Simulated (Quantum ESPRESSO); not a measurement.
Computed results, one entry a study. Some values are withheld and marked by numbers in brackets.

```xyz
2
Lattice="0.000 2.418 2.418 2.418 0.000 2.418 2.418 2.418 0.000" Properties=species:S:1:pos:R:3 pbc="T T T" subject="How BeS (F-43m) screens a charge (Quantum ESPRESSO)" method="Quantum ESPRESSO plane-wave DFT, PBEsol, GBRV 1.5 PBEsol potentials; DFPT dielectric tensors, Born charges and zone-centre modes of the host (and 1 further level or step)" program="Quantum ESPRESSO 7.5" settings_of_one_run="pp set GBRV 1.5 PBEsol, k points 8x8x8 Gamma-centred, cutoff 544.228 eV, 9 bands, potential files S: s_pbesol_v1.4.uspp.F.UPF, Be: be_pbesol_v1.4.uspp.F.UPF, valence S: 6.0, Be: 4.0 e, potential kinds S: us, Be: us, cell from relaxed with Quantum ESPRESSO at this level in an earlier run" cost="2 runs, 24 s in all on 8 MPI ranks of Arm Neoverse V2, shared host (the runs of this entry)" electronic_dielectric_constant_mean="[1]" static_dielectric_constant_mean="[2]" lowest_optical_mode="578 cm⁻¹" highest_optical_mode_without_the_long_range_field="578 cm⁻¹"
Be    0.000    0.000    0.000
S     1.209    1.209    1.209
```

```xyz
6
Lattice="4.629 0.000 0.000 0.000 4.629 0.000 0.000 0.000 3.059" Properties=species:S:1:pos:R:3 pbc="T T T" subject="How MgF2 (P4_2/mnm) screens a charge (Quantum ESPRESSO)" method="Quantum ESPRESSO plane-wave DFT, PBEsol, GBRV 1.5 PBEsol potentials; DFPT dielectric tensors, Born charges and zone-centre modes of the host (and 1 further level or step)" program="Quantum ESPRESSO 7.5" settings_of_one_run="pp set GBRV 1.5 PBEsol, k points 6x6x8 Gamma-centred, cutoff 544.228 eV, 28 bands, potential files Mg: mg_pbesol_v1.4.uspp.F.UPF, F: f_pbesol_v1.4.uspp.F.UPF, valence Mg: 10.0, F: 7.0 e, potential kinds Mg: us, F: us, cell from relaxed with Quantum ESPRESSO at this level in an earlier run" cost="2 runs, 7.2 min in all on 8 MPI ranks of Arm Neoverse V2, shared host (the runs of this entry)" electronic_dielectric_constant_mean="[3]" static_dielectric_constant_mean="[4]" lowest_optical_mode="80 cm⁻¹" highest_optical_mode_without_the_long_range_field="503 cm⁻¹"
Mg    2.315    2.315    1.529
Mg    0.000    0.000    0.000
F     3.226    3.226    0.000
F     3.718    0.911    1.529
F     1.403    1.403    0.000
F     0.911    3.718    1.529
```

```xyz
3
Lattice="0.000 2.708 2.708 2.708 0.000 2.708 2.708 2.708 0.000" Properties=species:S:1:pos:R:3 pbc="T T T" subject="How CaF2 (Fm-3m) screens a charge (Quantum ESPRESSO)" method="Quantum ESPRESSO plane-wave DFT, PBEsol, GBRV 1.5 PBEsol potentials; DFPT dielectric tensors, Born charges and zone-centre modes of the host (and 1 further level or step)" program="Quantum ESPRESSO 7.5" settings_of_one_run="pp set GBRV 1.5 PBEsol, k points 8x8x8 Gamma-centred, cutoff 544.228 eV, 16 bands, potential files F: f_pbesol_v1.4.uspp.F.UPF, Ca: ca_pbesol_v1.uspp.F.UPF, valence F: 7.0, Ca: 10.0 e, potential kinds F: us, Ca: us, cell from relaxed with Quantum ESPRESSO at this level in an earlier run" cost="2 runs, 61 s in all on 8 MPI ranks of Arm Neoverse V2, shared host (the runs of this entry)" electronic_dielectric_constant_mean="[5]" static_dielectric_constant_mean="7.96" lowest_optical_mode="251 cm⁻¹" highest_optical_mode_without_the_long_range_field="321 cm⁻¹"
Ca    0.000    0.000    0.000
F     4.062    4.062    4.062
F     1.354    1.354    1.354
```

Q: Give the missing entries.

[1] electronic dielectric constant, mean (BeS (F-43m)): 5.42. The electrons alone screen by 5.42 on average and the ions raise this to 7.33, so the ions give 26 % of the static constant.
[2] static dielectric constant, mean (BeS (F-43m)): 7.33. The electrons alone screen by 5.42 on average and the ions raise this to 7.33, so the ions give 26 % of the static constant.
[3] electronic dielectric constant, mean (MgF2 (P4_2/mnm)): 2.03. The electrons alone screen by 2.03 on average and the ions raise this to 5.41, so the ions give 62 % of the static constant.
[4] static dielectric constant, mean (MgF2 (P4_2/mnm)): 5.41. The electrons alone screen by 2.03 on average and the ions raise this to 5.41, so the ions give 62 % of the static constant.
[5] electronic dielectric constant, mean (CaF2 (Fm-3m)): 2.32. The electrons alone screen by 2.32 on average and the ions raise this to 7.96, so the ions give 71 % of the static constant.

[Logs are printed without paths, hosts, clocks, repeated set-up lines and the standing remarks that a program may print on its own settings, such as how far it seeks lower states.]

[Hosts, paths, dates, database ids (printed as entryN), source tags and the programs' standing remarks are cut or masked in the printed files.]
